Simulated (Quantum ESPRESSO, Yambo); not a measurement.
# PbSe (Clausthalite): G0W0 with Yambo, start to end, part 2 of 3

Aim: the G0W0 gap of PbSe (Clausthalite) on PBE, step by step.

Quantum ESPRESSO 7.5 and Yambo 5.3.0; PBE and many-body steps on it, plane waves. Known limits of the many-body steps: not at the basis limit; model gap, bands may invert with spin-orbit coupling; no spin-orbit coupling; coarse k mesh.

So far. Step 2 (Ground state): The gap is direct, at (0.000, 0.000, -0.500). Step 3 (Bands along the symmetry lines): The gap is 0.298 eV, as in the run before at this level.

**4. Empty states on the mesh, 4×4×4 mesh, 107 bands**

Level of this step: DFT, PBE, plane waves, norm-conserving pseudopotentials (Quantum ESPRESSO).

The sums over transitions need many empty states on a uniform mesh; this step solves for them.

Input file pw.in:

```
&control
  calculation = 'nscf'
  prefix = 'x'
  outdir = 'o'
  pseudo_dir = 'pseudo'
/
&system
  ibrav = 0
  nat = 2
  ntyp = 2
  ecutwfc = 104.0
  nbnd = 107
  force_symmorphic = .true.
/
&electrons
  conv_thr = 1e-9
  electron_maxstep = 80
  diago_full_acc = .true.
  diago_thr_init = 5e-6
/
ATOMIC_SPECIES
  Pb 207.2 Pb.upf
  Se 78.971 Se.upf
CELL_PARAMETERS angstrom
  -0.0000000000 3.0606500000 3.0606500000
  3.0606500000 -0.0000000000 3.0606500000
  3.0606500000 3.0606500000 -0.0000000000
ATOMIC_POSITIONS crystal
  Pb 0.0000000000 0.0000000000 0.0000000000
  Se 0.5000000000 0.5000000000 0.5000000000
K_POINTS automatic
  4 4 4 0 0 0
```

Command:

```console
> OMP_NUM_THREADS=1 mpirun -n 4 pw.x -nk 4 -in pw.in > pw.out
```

The program printed:

```text
[banner, memory and clock lines left out]
Program PWSCF v.7.5 starts

     Atomic positions and unit cell read from directory:
     o/x.save/

     Message from routine setup:
     using ibrav=0 with symmetry is DISCOURAGED, use correct ibrav instead

     G-vector sticks info

     bravais-lattice index     =            0
     lattice parameter (alat)  =       8.1795  a.u.
     unit-cell volume          =     386.9614 (a.u.)^3
     number of atoms/cell      =            2
     number of atomic types    =            2
     number of electrons       =        46.00
     number of Kohn-Sham states=          107
     kinetic-energy cutoff     =     104.0000  Ry
     charge density cutoff     =     416.0000  Ry
     Exchange-correlation= PBE
                           (   1   4   3   4   0   0   0)

     celldm(1)=   8.179515  celldm(2)=   0.000000  celldm(3)=   0.000000
     celldm(4)=   0.000000  celldm(5)=   0.000000  celldm(6)=   0.000000

     crystal axes: (cart. coord. in units of alat)
               a(1) = (  -0.000000   0.707107   0.707107 )
               a(2) = (   0.707107  -0.000000   0.707107 )
               a(3) = (   0.707107   0.707107  -0.000000 )

     reciprocal axes: (cart. coord. in units 2 pi/alat)
               b(1) = ( -0.707107  0.707107  0.707107 )
               b(2) = (  0.707107 -0.707107  0.707107 )
               b(3) = (  0.707107  0.707107 -0.707107 )
     Pseudo is Norm-conserving + core correction, Zval = 22.0
     Generated using ONCVPSP code by D. R. Hamann
     Using radial grid of 1692 points,  7 beta functions with:
     Pseudo is Norm-conserving + core correction, Zval = 24.0
     Generated using ONCVPSP code by D. R. Hamann
     Using radial grid of 1214 points,  6 beta functions with:
     Pb               22.00   207.20000     Pb( 1.00)
     Se               24.00    78.97100     Se( 1.00)

     48 Sym. Ops., with inversion, found

   Cartesian axes

     site n.     atom                  positions (alat units)
         1        Pb     tau(   1) = (   0.0000000   0.0000000   0.0000000  )
         2        Se     tau(   2) = (   0.7071068   0.7071068   0.7071068  )

     number of k points=     8
                       cart. coord. in units 2pi/alat
        k(    1) = (   0.0000000   0.0000000   0.0000000), wk =   0.0312500
        k(    2) = (   0.1767767   0.1767767  -0.1767767), wk =   0.2500000
        k(    3) = (  -0.3535534  -0.3535534   0.3535534), wk =   0.1250000
[...]
k(    7) = (  -0.7071068   0.0000000   0.0000000), wk =   0.0937500
        k(    8) = (  -0.7071068   0.3535534   0.0000000), wk =   0.1875000

     Dense  grid:    55369 G-vectors     FFT dimensions: (  54,  54,  54)

     The potential is recalculated from file :
     o/x.save/charge-density

     Starting wfcs are   26 randomized atomic wfcs +   81 random wfcs

     Band Structure Calculation

     End of band structure calculation

          k = 0.0000 0.0000 0.0000 (  6879 PWs)   bands (ev):

  -196.7043-136.1826-136.1826-136.1826-128.8480 -70.5359 -70.5359 -70.5359
   -36.3531 -36.3531 -36.3512 -36.3512 -36.3512  -5.9442  -5.9442  -5.9442
    -5.9404  -5.9404  -2.6984   4.5885   9.0191   9.0191   9.0191  15.6108
    15.6108  15.6108  17.4276  17.4276  17.4276  19.0868  19.2724  19.9170
[...]
77.4728  77.4728  77.4728

          k = 0.1768 0.1768-0.1768 (  6916 PWs)   bands (ev):

  -196.7043-136.1826-136.1826-136.1826-128.8480 -70.5359 -70.5359 -70.5359
[...]
76.8465  78.8452  78.8452

          k =-0.3536-0.3536 0.3536 (  6934 PWs)   bands (ev):

  -196.7043-136.1826-136.1826-136.1826-128.8480 -70.5360 -70.5359 -70.5359
[...]
65.8415  66.1852  67.2631  67.2631  69.1512  69.1512  70.7849  71.0787
    71.0787  71.6820  72.8257  73.3405  73.9001  73.9001  73.9739  74.8332
    74.8332  76.8727  76.8727

          k = 0.3536 0.0000 0.0000 (  6971 PWs)   bands (ev):

     [... further k-points ...]

     highest occupied, lowest unoccupied level (ev):    10.8961   11.1937

     XML data file, pseudopotentials, collected wavefunctions
```

Wall time 15 s (4 MPI ranks of Arm Neoverse V1, shared host); peak memory 0.49 GiB; 58 s of CPU time.

Numbers from this step:

```
gap                                                           : 0.2975 eV
k of the valence top                                          : 0, 0, -0.5
k of the conduction bottom                                    : 0, 0, -0.5
least direct gap                                              : 0.2975 eV
k points computed                                             : 8
lowest point of the top converged band, above the valence top : 65.0102 eV
```

On this mesh the gap is 0.298 eV.

**5. Conversion and set-up**

This step: Yambo 5.3.0; conversion and set-up on PBE, plane waves, norm-conserving pseudopotentials.

The states are converted to the many-body program's format and the q mesh is built.

Command:

```console
> (cd o/x.save; p2y > p2y.log; mv SAVE ../..); yambo > setup.log
```

The program printed:

```text
 Yambo, version 5.3.0

 [02] CORE Variables Setup
 =========================

  [02.01] Unit cells
  ==================

  Cell kind             :  FCC
  Atoms in the cell     :  Pb  Se
  number of Pb atoms    :  1
  number of Se atoms    :  1

  List of atomic masses
  Mass of Pb    :  207.2000
  Mass of Se    :  78.97100

  List of atomic coordinates    : [cc]
  Pb1       :  0.000000  0.000000  0.000000  order 1
  Se1       :  5.783790  5.783790  5.783790  order 2

  Alat factors          :  5.783790  5.783790  5.783790 [a.u.]
  Direct lattice volume :  386.9614 [a.u.]
  Direct lattice vectors:  A[ 1 ]  A[ 2 ]  A[ 3 ]
   A[ 1 ]: -0.000000  1.000000  1.000000  [iru]
  -0.000000  5.783790  5.783790  [cc]
   A[ 2 ]:  1.000000 -0.000000  1.000000  [iru]
   5.783790 -0.000000  5.783790  [cc]
   A[ 3 ]:  1.000000  1.000000 -0.000000  [iru]
   5.783790  5.783790 -0.000000  [cc]

  Recip. lattice volume :  0.641021 [a.u.]
  Recip. lattice vectors:  B[ 1 ]  B[ 2 ]  B[ 3 ]
   B[ 1 ]: -0.500000  0.500000  0.500000  [iku]
  -0.543172  0.543172  0.543172  [cc]
   B[ 2 ]:  0.500000 -0.500000  0.500000  [iku]
   0.543172 -0.543172  0.543172  [cc]
   B[ 3 ]:  0.500000  0.500000 -0.500000  [iku]
   0.543172  0.543172 -0.543172  [cc]

  [02.02] Symmetries
  ==================

  Inversion symmetry    : yes
  Spatial inversion     : yes
  Inversion index       :  25
  K-space Time-reversal : no
  Magnetic symmetries   : no
  Group table correct   : yes
  Symmetries units      :  [cc]

   [S  1]:   1.0000      0.41101E-17  0.41101E-17  0.41101E-17   1.0000     -0.41101E-17 -0.41101E-17 -0.41101E-17   1.0000
   [S  2]:  -1.0000     -0.41101E-17  0.41101E-17 -0.41101E-17  -1.0000     -0.41101E-17  0.41101E-17  0.41101E-17   1.0000
   [S  3]:  -1.0000      0.41101E-17 -0.41101E-17 -0.41101E-17   1.0000      0.41101E-17  0.41101E-17 -0.41101E-17  -1.0000
[...]
[... 36 further rows ...]
   [S 47]:  0.41101E-17   1.0000     -0.41101E-17 -0.41101E-17  0.41101E-17  -1.0000       1.0000     -0.41101E-17  0.41101E-17
   [S 48]:  0.41101E-17  -1.0000      0.41101E-17 -0.41101E-17 -0.41101E-17   1.0000       1.0000      0.41101E-17 -0.41101E-17

  [02.03] Reciprocal space
  ========================

  nG shells         :   472
  nG charge         :   55369
  nG WFs            :   8054
  nC WFs            :   6971
  G-vecs. in first 47 shells:  [ Number ]
     1    9   15   27   51   59   65   89  113
    137   169   181   229   259   283   307   331   339
    387   411   459   531   537   561   609   645   701
[...]
1639  1687
  ...
  Shell energy in first 47 shells:  [ mHa ]
[...]
11211.4      11801.4      12244.0      12391.5      12981.6      13424.1      14161.7      14604.3      14751.8
    15341.9      15784.4      15931.9      16964.6      17112.1      17702.1      18144.7      18882.3      19324.8
[...]
BZ  K-points                                      :   64

  K/Q-points units:
  rlu = crystal or reduced units; cc = cartesian coordinates; iku = interal k-units

  K [1]          [rlu]:  0.000000  0.000000  0.000000
         WF components:   6879
  K [2]          [rlu]: -0.51579E-17 -0.51579E-17  0.25000
         WF components:   6916
  K [3]          [rlu]:  0.10316E-16  0.10316E-16 -0.50000
         WF components:   6934
  K [4]          [rlu]:  0.93036E-17  0.25000      0.25000
         WF components:   6971
  K [5]          [rlu]:  0.15474E-16  0.25000     -0.50000
         WF components:   6928
  [... 2 further k-points ...]
  K [8]          [rlu]:  0.250000 -0.500000 -0.250000
         WF components:   6892

  [02.05] Energies & Occupations
  ==============================

  [X] === General ===
  [X] Electronic Temperature                        :  0.000000  0.000000 [eV K]
  [X] Bosonic    Temperature                        :  0.000000  0.000000 [eV K]
  [X] Finite Temperature mode                       : no
  [X] El. density                                   :  0.80221E+24 [cm-3]
  [X] Fermi Level                                   :  10.89615 [eV]

  [X] === Gaps and Widths ===
  [X] Conduction Band Min                           :  0.297510 [eV]
  [X] Valence Band Max                              :  0.000000 [eV]
  [X] Filled Bands                                  :  23
  [X] Empty Bands                                   :   24  107
  [X] Direct Gap                                    :  0.297510 [eV]
  [X] Direct Gap localized at k                     :  3
  [X] Indirect Gap                                  :  0.297510 [eV]
  [X] Indirect Gap between kpts                     :  3  3
  [X] Last valence band width                       :  3.231584 [eV]
  [X] 1st conduction band width                     :  4.417137 [eV]

  E @ K [1]:  [eV]
  -207.6005 -147.0788 -147.0788 -147.0788 -139.7441  -81.4321  -81.4321  -81.4321
  -47.24929 -47.24929 -47.24735 -47.24735 -47.24735 -16.84039 -16.84039 -16.84039
  -16.83650 -16.83650 -13.59457  -6.30763  -1.87707  -1.87707  -1.87707   4.71465
[...]
occ @ K [1]
[...]
E @ K [2]:  [eV]
[...]
occ @ K [2]
[...]
E @ K [3]:  [eV]
[...]
occ @ K [3]
[...]
E @ K [4]:  [eV]
[...]
occ @ K [4]
[...]
E @ K [5]:  [eV]
[...]
occ @ K [5]
[...]
[... 2 further k-points ...]
  E @ K [8]:  [eV]
[...]
occ @ K [8]
[...]
0.000000  0.000000  0.000000  0.000000  0.000000  0.000000  0.000000  0.000000
   0.000000  0.000000  0.000000  0.000000  0.000000  0.000000  0.000000  0.000000

 [03] Transferred momenta grid and indexing
 ==========================================

 IBZ Q-points                                      :   8
 BZ  Q-points                                      :   64

 K/Q-points units:
 rlu = crystal or reduced units; cc = cartesian coordinates; iku = interal k-units

 Q [1]          [rlu]:  0.000000  0.000000  0.000000
 Q [2]          [rlu]: -0.51579E-17 -0.51579E-17  0.25000
 Q [3]          [rlu]:  0.10316E-16  0.10316E-16 -0.50000
[...]
Q [7]          [rlu]: -0.18607E-16 -0.50000     -0.50000
 Q [8]          [rlu]:  0.250000 -0.500000 -0.250000

  [03.01] X indexes
  =================

   [03.01.01] Sigma indexes
   ========================

 [06] Game Over & Game summary
```

(Continued in part 3 of 3.)

[Paths, hosts, dates, memory and timing lines, banners, echoed tables and standing remarks are left out of the program output.]

[Logs are printed without paths, hosts, clocks, repeated set-up lines and the standing remarks that a program may print on its own settings, such as how far it seeks lower states.]

[Runs of the session that timed out or met a known fault of the program may be left out.]

[Hosts, paths, dates, database ids (printed as entryN), source tags and the programs' standing remarks are cut or masked in the printed files.]
